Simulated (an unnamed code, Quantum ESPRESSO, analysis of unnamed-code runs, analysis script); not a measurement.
**Where H_i puts its levels in SiC (F-43m) (Quantum ESPRESSO)**

The cell holds 55 atoms: 27 Si, 27 C and 1 H. Its edges and angles: a = 9.241 Å, b = 9.241 Å, c = 9.241 Å, α = 60.0°, β = 60.0°, γ = 60.0°. It derives from SiC (space group F-43m). Nearest the centre at fractional (0.465, 0.465, 0.271): C28 at 1.12 Å, H55 at 1.76 Å, Si45 at 1.82 Å, Si33 at 1.83 Å, Si27 at 1.88 Å, C44 at 2.27 Å, C32 at 2.27 Å, C26 at 2.29 Å.

| Property | Result |
| --- | --- |
| method | Quantum ESPRESSO plane-wave DFT, PBEsol, GBRV 1.5 PBEsol potentials; relaxation of all atoms of a defect supercell (and 4 further levels or steps) |
| program | Quantum ESPRESSO 7.5 and analysis script |
| settings of one run | k points one point (1/4, 1/4, 1/4), cutoff 544.228 eV, 113 bands, valence Si: 4.0, C: 4.0, H: 1.0 e, potential kinds Si: us, C: us, H: us, pp set GBRV 1.5 PBEsol, ecut scale 0.9, cell from relaxed with Quantum ESPRESSO at this level in an earlier run |
| cost | 6 runs, 9.2 min in all on 4 MPI ranks of Intel Xeon Platinum 8488C (Sapphire Rapids), shared host (the runs of this entry) |
| notes | Of the steps between neighbouring charges, (+1/0) (1.69 eV) lies outside the gap. Where such a step puts a carrier into a host band, it costs more at these k-points than at the band edge (no band-filling term is applied), and its value means little; where the carrier stays bound, the too small gap or a large relaxation puts the step outside. What this leaves open: PBEsol makes the gap too small and tends to spread out bound carriers; force components of up to 0.25 eV/Å remain in a run at the final settings. |
| gap of the host | 1.24 eV |
| formation energy at charge plus 1, Fermi level at the valence top, the exchanged atoms from their elements | 0.89 eV |

With Quantum ESPRESSO, H_i has (+1/−1) at 1.12 eV from the valence top, in doubt (see the remarks), in a gap of 1.24 eV (charges −1 to +1 were run). The largest correction, 0.239 eV at charge +1, is 0.242 eV from the point charge and -0.003 eV from the shift.

[Hosts, paths, dates, database ids (printed as entryN), source tags and the programs' standing remarks are cut or masked in the printed files.]
